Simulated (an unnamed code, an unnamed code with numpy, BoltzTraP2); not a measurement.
# What limits the mobility in LuF3

Aim: how strongly do carriers in LuF3 couple to the lattice, and what mobility can be expected? The cell was relaxed beforehand at this level; its volume lies 0.8 % under that of the starting entry.

Calculated with the unnamed code; DFT LDA, scalar-relativistic, plane waves, PAW.

## Step 1: Starting point

Symmetry: P-3m1, No. 164, trigonal system. The conventional cell has a = 3.799 Å, b = 3.799 Å, c = 4.211 Å, α = 90.00°, β = 90.00°, γ = 120.00°. Nearest to Lu lie 8 F at 2.11 to 2.24 Å. Nearest to F lie 3 Lu at 2.24 Å. F has 2 Lu at 2.11 Å nearest. Farther neighbours and most contacts between anions are not listed.

## Step 2: Tight relaxation

The runs that follow take small differences, which need a base closer to rest than an ordinary relaxation gives.

File input.yaml:

```yaml
crystal:
  lattice:
    - [3.7986809333, 0.0, 0.0]
    - [-1.8993404666, 3.2897541891, 0.0]
    - [0.0, 0.0, 4.210888372]
  atoms:
    - { symbol: Lu, position: [0.0, 0.0, 0.5] }
    - { symbol: F, position: [0.3333333333, 0.6666666667, 0.6124557621] }
    - { symbol: F, position: [0.6666666667, 0.3333333333, 0.3875442379] }
    - { symbol: F, position: [0.0, 0.0, 0.0] }
kpoints:
  mp_grid: { grid: [9, 9, 6] }
hamiltonian:
  xc: lda
scf:
  occupations: { method: fixed }
output:
  forces: true
  stress: true
  eigenvalues: true
relax:
  adjacent_minimum: "off"
  f_tol: 0.001
  max_steps: 60
  cell: { stress_tol: 0.01 }
```

Command:

```bash
> dft run input.yaml --threads 2 --pin off --max-ram 5120MiB --backend cpu --events-out ev --progress --plain --runs-dir out
```

Numbers of over 12 decimals in the logs are rounded to 6 here.

The program printed:

```text
Engine: dft, aarch64-unknown-linux-gnu
Pseudopotentials: kind: paw
Pseudopotential: Lu, paw, valence charge 25, recommended cutoff 420 eV (normal), Lu.paw
Pseudopotential: F, paw, valence charge 7, recommended cutoff 420 eV (normal), F.paw
Functional definition: SPW92
  exchange = slater_x
  correlation = pw_c
Crystal: 4 atoms, lattice volume = 52.622 Å³
Basis set: ecut = 420 eV, 1011 PW (Γ)
[...]
cell:  # Å, volume = 52.6223 Å³
    - [3.798681, -2.8867415530309388e-11, 0.0]
    - [-1.899340, 3.289754, 0.0]
    - [0.0, 0.0, 4.210888372]
  atoms:
    - { symbol: Lu, position: [0.0, 0.0, 0.500000] }
    - { symbol: F, position: [0.333333, 0.666667, 0.6124557621] }
    - { symbol: F, position: [0.666667, 0.333333, 0.3875442379] }
    - { symbol: F, position: [0.0, 0.0, 0.0] }
[key lines of the parts left out:]
SCF converged after 8 iterations
Free energy (F): -16882.065761 eV
Fermi energy:    6.031524 eV
P = ⅓ Tr σ = -0.0068 GPa (-0.068 kbar)
```

It took 6.2 s on 2 threads of Arm Neoverse V2, shared host; peak memory 0.37 GiB; 12 s of CPU time.

Little changed from the start: no atom moved by 0.005 Å and no cell edge by 0.1 %.

This step gave:

| Property | Result |
| --- | --- |
| free energy | -16882.0658 eV |
| pressure | -0.006815 GPa |
| energy per atom | -4220.5164 eV |
| volume per atom | 13.16 Å³ |
| VBM k | 0.3333, 0.3333, 0 |
| CBM k | 0, 0, 0 |
| gap on the ground-state mesh | 6.445 eV |
| direct gap on the ground-state mesh | 6.617 eV |

## Step 3: Curvature at the band edges

The curvature is taken from levels at small steps around each extremum, in 13 directions and at two step lengths.

input.yaml, the sections that differ from step 2:

```yaml
scf:
  occupations: { method: gaussian, width: 0.01 }
  n_extra_bands: 10
output:
  eigenvalues: true
  eigenstates:
    kpoints:
      - [0.0, 0.0, 0.0]
      - [0.004836631, -0.002418315, 0.0]
      - [0.0, 0.004188645, 0.0]
      - [0.0, 0.0, 0.00536147]
      - [0.003420014, 0.001251812, 0.0]
      - [0.003420014, -0.004671827, 0.0]
      - [0.003420014, -0.001710007, 0.003791132]
      - [0.003420014, -0.001710007, -0.003791132]
      [... 204 more points cut here ...]
checkpoint:
  read: start.run
  write: ck
  compress: false
  write_wavefunctions: false
  write_every: 100000
# crystal, kpoints, hamiltonian: as in step 2
# relax: removed
```

The program printed:

```text
[...]
Crystal: 4 atoms, lattice volume = 52.622 Å³
Basis set: ecut = 420 eV, 1011 PW (Γ)
Bands: 33, of which v1, the nominal top of the filled ones, is band 23 counted from 1 (22 counted from 0)
Symmetry: 12 space group operations
[...]
k-points: 62 of 486
[...]
--- Band table (eV; the first three rows and the last of 62) ---
  k-point 0: bands = [... 19 lower, 5.2483, 5.6474, 5.6474, 5.8591, 12.4763, 13.7251, 13.7251, 16.8464, ... 6 higher]
  k-point 1: bands = [... 19 lower, 5.2359, 5.5730, 5.5730, 5.6155, 12.8869, 13.9723, 13.9723, 17.1498, ... 6 higher]
  k-point 2: bands = [... 19 lower, 5.2106, 5.3438, 5.4603, 5.4603, 13.8943, 14.4738, 14.4738, 16.5477, ... 6 higher]
  k-point 61: bands = [... 19 lower, 5.1526, 5.2369, 5.2369, 5.7576, 14.3235, 14.3235, 15.6671, 15.6671, ... 6 higher]
[key lines of the parts left out:]
SCF converged after 2 iterations
Free energy (F): -16882.065761 eV
Fermi energy:    9.253921 eV
```

Elapsed: 7.4 s, on 2 threads; peak memory 0.4 GiB; 14 s of CPU time.

Numbers from this step:

```
gap                             : 6.445 eV
least direct gap at the extrema : 6.617 eV
```

Principal masses from central differences at 0.008 and 0.03 1/Å; none where several bands meet, where no mass tensor could be fitted or where the gap at the point is too small for a parabola. Band extrema:

```csv
band,point,k1,k2,k3,valleys in the zone,degeneracy,E - E_VBM (eV),direct gap there (eV),m1 (m_e),m2 (m_e),m3 (m_e),DOS mass of one valley (m_e),conductivity mass (m_e),non-parabolicity (1/eV)
conduction,Γ,0,0,0,1,1,6.445,6.617,0.503,0.503,0.533,0.513,0.513,-
conduction,M,0,-0.5,0,3,1,7.208,7.311,0.869,2.03,2.35,1.61,1.45,-
valence,K,0.3333,0.3333,0,2,1,0,7.466,1.1,2.56,2.57,1.93,1.77,-
valence,M,0,-0.5,0,3,1,-0.1031,7.311,-,-,-,-,-,-
```

The refined gap is 6.445 eV, within a few meV of the value on the ground-state mesh. Spin–orbit coupling is left out, and with these heavy atoms it can move the edges and change the masses.

## Step 4: Deformation potentials

Levels of different cells share no zero. Differences between bands need none; single edges are taken against the potential at the nuclei and a deep semicore band.

This step: DFT LDA, scalar-relativistic, plane waves, PAW (unnamed code with numpy post-processing).

This step gave:

```
modulus for uniform scaling (Voigt)     : 104.4 GPa
conduction volume potential             : -0.455 eV, from the deepest semicore band
valence volume potential                : -0.131 eV, from the deepest semicore band
longitudinal constants                  : 191.5, 191.5, 353.9 GPa, along x, y and z of the run's Cartesian frame, ions relaxed
effective acoustic potentials           : 2.32, 0.24 eV, electrons and holes, as the scattering model takes them: the volume part, with a shear part where a uniaxial potential or b and d were obtained; below cubic symmetry the r.m.s. over the strain directions that were run, each counted once
bulk modulus                            : 100.1 GPa
volume deformation potential of the gap : -0.325 eV, dE_gap/dlnV
pressure coefficient of the gap         : 8.2 meV/GPa
```

Central differences at +-0.005; hydro per unit volume strain; mean over a degenerate set; potential at the nuclei: smooth potential under a Gaussian of 0.2 Å, mean over atoms; neither reference gives absolute potentials. Deformation, by row:

```csv
strain,band,point,kx (Å⁻¹),ky (Å⁻¹),kz (Å⁻¹),"dE/d(strain), from the electrostatic potential at the nuclei (eV)",the same from the deepest semicore band (eV),lowest branch less the mean (eV),highest branch less the mean (eV)
hydro,conduction,Γ,0,0,0,-3.932,-0.455,-,-
hydro,valence,K,-1.103,0,0,-3.607,-0.131,-,-
xx,conduction,Γ,0,0,0,-4.714,-1.988,-,-
xx,valence,K,-1.103,0,0,-2.765,-0.038,-,-
zz,conduction,Γ,0,0,0,-2.362,2.611,-,-
zz,valence,K,-1.103,0,0,-5.309,-0.335,-,-
```

One per cent more volume, by uniform scaling, moves the gap of 6.44 eV by -3 meV.

## Step 5: Zone-centre phonons and dielectric response

The response to fields and displacements at Γ gives ε∞, the Born charges and the optical modes.

This step: DFT LDA, scalar-relativistic, plane waves, PAW (unnamed code).

input.yaml, the sections that differ from step 3:

```yaml
scf:
  occupations: { method: fixed }
output:
  eigenvalues: true
phonons:
  method: dfpt
  dielectric: true
  rigid_motions: translations
# crystal, kpoints, hamiltonian: as in step 3
# checkpoint: removed
```

The program printed:

```text
[...]
Crystal: 4 atoms, lattice volume = 52.622 Å³
Basis set: ecut = 420 eV, 1011 PW (Γ), exchange–correlation on 54×54×60 points (8 copies of the dense FFT grid, shifted against one another)
Bands: 28, of which v1, the nominal top of the filled ones, is band 23 counted from 1 (22 counted from 0)
[... 1 set-up line as in the run before ...]
k-points: 140 of 486 (irreducible under 2 space group operations, time reversal used)
[...]
optical modes at Γ + LO–TO along q̂ = [1.0000, 0.0000, 0.0000]:
      ω (cm⁻¹)  modes    IR ((D/Å)²/amu)
[...]
optical modes at Γ + LO–TO along q̂ = [0.0000, 1.0000, 0.0000]:
      ω (cm⁻¹)  modes    IR ((D/Å)²/amu)
[...]
optical modes at Γ + LO–TO along q̂ = [0.0000, 0.0000, 1.0000]:
      ω (cm⁻¹)  modes    IR ((D/Å)²/amu)
[...]
265.00      2            11.3184
        272.63      1             0.6579
        461.27      2             0.0000
        592.81      1            10.1096
[key lines of the parts left out:]
SCF converged after 12 iterations
Free energy (F): -16882.065761 eV
Fermi energy:    6.031525 eV
```

The job ended after 1.8 min (2 threads; peak memory 0.97 GiB).

Numbers from this step:

- point group: -3m

ε∞:

```
2.52 0.00 0.00
0.00 2.52 0.00
0.00 0.00 2.53
```

ε₀ (ions relaxed, fixed cell):

```
12.30  0.00  0.00
 0.00 12.30  0.00
 0.00  0.00  6.37
```

Born charge (rows field, columns displacement) (e), principal values of the symmetric part by kind of site:

```csv
atom,atoms with these values,low,middle,high,mean
Lu1,1,3.81,3.81,3.86,3.83
F2,2,-1.56,-1.56,-0.67,-1.26
F4,1,-2.52,-0.69,-0.69,-1.30
```

In full for Lu1:

```
3.81 0.00 0.00
0.00 3.81 0.00
0.00 0.00 3.86
```

Transverse modes. Infrared lines, with heights relative to the strongest:

```csv
position (cm⁻¹),label,"IR intensity ((D/A)^2/amu), degenerate modes summed, relative"
130,Eu,48
227,A2u,25
233,A1g,0.0
265,Eu,100
449,A2u,70
461,Eg,0.0
```

No LO-TO term; unit eigenvectors of the mass-weighted matrix. The modes at Γ (shares of kinetic energy by element, %):

```csv
mode,frequency (cm⁻¹),symmetry,Lu %,F %
1,0.0,-,75,25
2,0.0,-,75,25
3,0.0,-,75,25
4,130.4,Eu,15,85
5,130.4,Eu,15,85
6,226.6,A2u,19,81
7,233.1,A1g,0,100
8,265.0,Eu,10,90
9,265.0,Eu,10,90
10,449.1,A2u,6,94
11,461.3,Eg,0,100
12,461.3,Eg,0,100
```

Displacements in mode 4 (130.4 cm⁻¹), the largest set to 1:
```
Lu1  0.00 -0.14  0.00
F2   0.00  0.14  0.00
F3   0.00  0.14  0.00
F4   0.00  1.00  0.00
```

Displacements in mode 10 (449.1 cm⁻¹), the largest set to 1:
```
Lu1  0.00  0.00 -0.08
F2   0.00  0.00 -0.13
F3   0.00  0.00 -0.13
F4   0.00  0.00  1.00
```

The ions raise the dielectric constant from 2.52 to 10.3, as means over the axes. At Γ itself the modes leave out the LO-TO term; with it the longitudinal polar modes lie above their transverse partners.

## Step 6: Models fed with these numbers

The masses and dielectric data now enter closed formulas: Feynman's polaron for polar coupling.

This step: DFT LDA, scalar-relativistic, plane waves, PAW (unnamed code with numpy post-processing).

This step gave:

```
electron hydrogenic level : 65.5 meV, effective-mass donor or acceptor, conductivity mass and static constant
electron bohr radius      : 10.6 Å
```

Isotropic Froehlich model, one effective LO mode; binding, v, w, mass and radius near 0 K, while the mobility takes v and w at 300 K. Polarons, by row:

```csv
carrier,Froehlich alpha,alpha hw (meV),Feynman binding energy (meV),v,w,model mass v²/w² (band masses),radius (Å),Hellwarth mobility at 300 K (cm²/Vs)
electron,3.34,187,198,3.46,2.44,2.01,15.1,11.3
hole,6.48,364,417,5.2,1.69,9.49,4.76,0.684
```

Polar modes alone. Table of electron mobility, Hellwarth polaron by temperature:

```csv
temperature (K),"electron mobility, Hellwarth polaron (cm²/Vs)"
100,385
150,61.5
200,25.7
300,11.3
400,7.79
500,6.32
700,5.03
```

Polar modes alone. Table of hole mobility, Hellwarth polaron by temperature:

```csv
temperature (K),"hole mobility, Hellwarth polaron (cm²/Vs)"
100,30.3
150,4.71
200,1.8
300,0.684
400,0.45
500,0.373
700,0.329
```

Formulas: α = (e²/4πε₀ħ)(1/ε∞ − 1/ε₀)√(m/2ħω) with the density-of-states mass of one valley; Feynman's variational v and w at temperature (Ōsaka), with Hellwarth's mobility on the conductivity mass; acoustic rate ∝ D² kT g(E)/C; Brooks–Herring impurities; elastic rates added at each energy, and the polar term solved with its in-scattering on Rode's ladder of energies E ± ħω; hydrogenic level 13.6 eV · m/ε₀² on the conductivity mass.

The models took:

| Quantity | Value |
| --- | --- |
| masses from | DFT LDA, scalar-relativistic, plane waves, PAW  |
| coupling from | DFT LDA, scalar-relativistic, plane waves, PAW  |
| ε∞ | 2.523  |
| ε static | 10.32  |
| LO energy | 56.15 meV, effective (Hellwarth-Biaggio B) |
| longitudinal modulus | 245.6 GPa |
| potential reference | deepest semicore band  |
| electron DOS mass | 0.513 m_e, one valley and band |
| electron conductivity mass | 0.513 m_e |
| electron valleys or bands | 1  |
| hole DOS mass | 1.93 m_e, one valley and band |
| hole conductivity mass | 1.77 m_e |
| hole valleys or bands | 2  |

## Step 7: Results

| Item | Value |
| --- | --- |
| electron polaron | α = 3.34, binding 198 meV, Hellwarth mobility (polar modes) 11.3 cm²/Vs at 300 K |
| hole polaron | α = 6.48, binding 417 meV, Hellwarth mobility (polar modes) 0.684 cm²/Vs at 300 K |
| electron hydrogenic level | 65.5 meV, effective-mass donor or acceptor, conductivity mass and static constant |
| electron bohr radius | 10.6 Å |

The electron couples with intermediate strength, and forms a large polaron of raised mass. The hole couples strongly (α over 6): the continuum model fails near the lattice spacing, and a small polaron is likely. No relaxation-time mobility is given for the electron: its polar coupling is too strong for a scattering picture. No relaxation-time mobility is given for the hole: its polar coupling is too strong for a scattering picture. The continuum model cannot tell whether a carrier traps itself on a few atoms, as holes do in many halides and oxides. The pressure coefficient in the table follows from the strain along each axis, since pressure strains this cell unevenly. These are closed-form models on parabolic, isotropic bands, good for trends. They leave out intervalley, optical deformation and piezoelectric scattering, so where polar coupling is weak the mobilities can be several times too high, for holes up to ten times. Semilocal functionals usually give gaps that are too small, and light masses that are too light along with them. Spin–orbit coupling is left out, which can shift and split bands of the heavier elements. Heavy hole masses rest on level differences of a few meV, which the changing plane-wave count disturbs at this cutoff; they can be off by a quarter. Below cubic symmetry pressure strains the axes unequally, so the pressure coefficient is built from the potentials along the axes and differs from −a/B.

[Launcher and loader lines and one remark on files are left out of these logs.]

[Logs are printed without paths, hosts, clocks, repeated set-up lines and the standing remarks that a program may print on its own settings, such as how far it seeks lower states.]

[Hosts, paths, dates, database ids (printed as entryN), source tags and the programs' standing remarks are cut or masked in the printed files.]
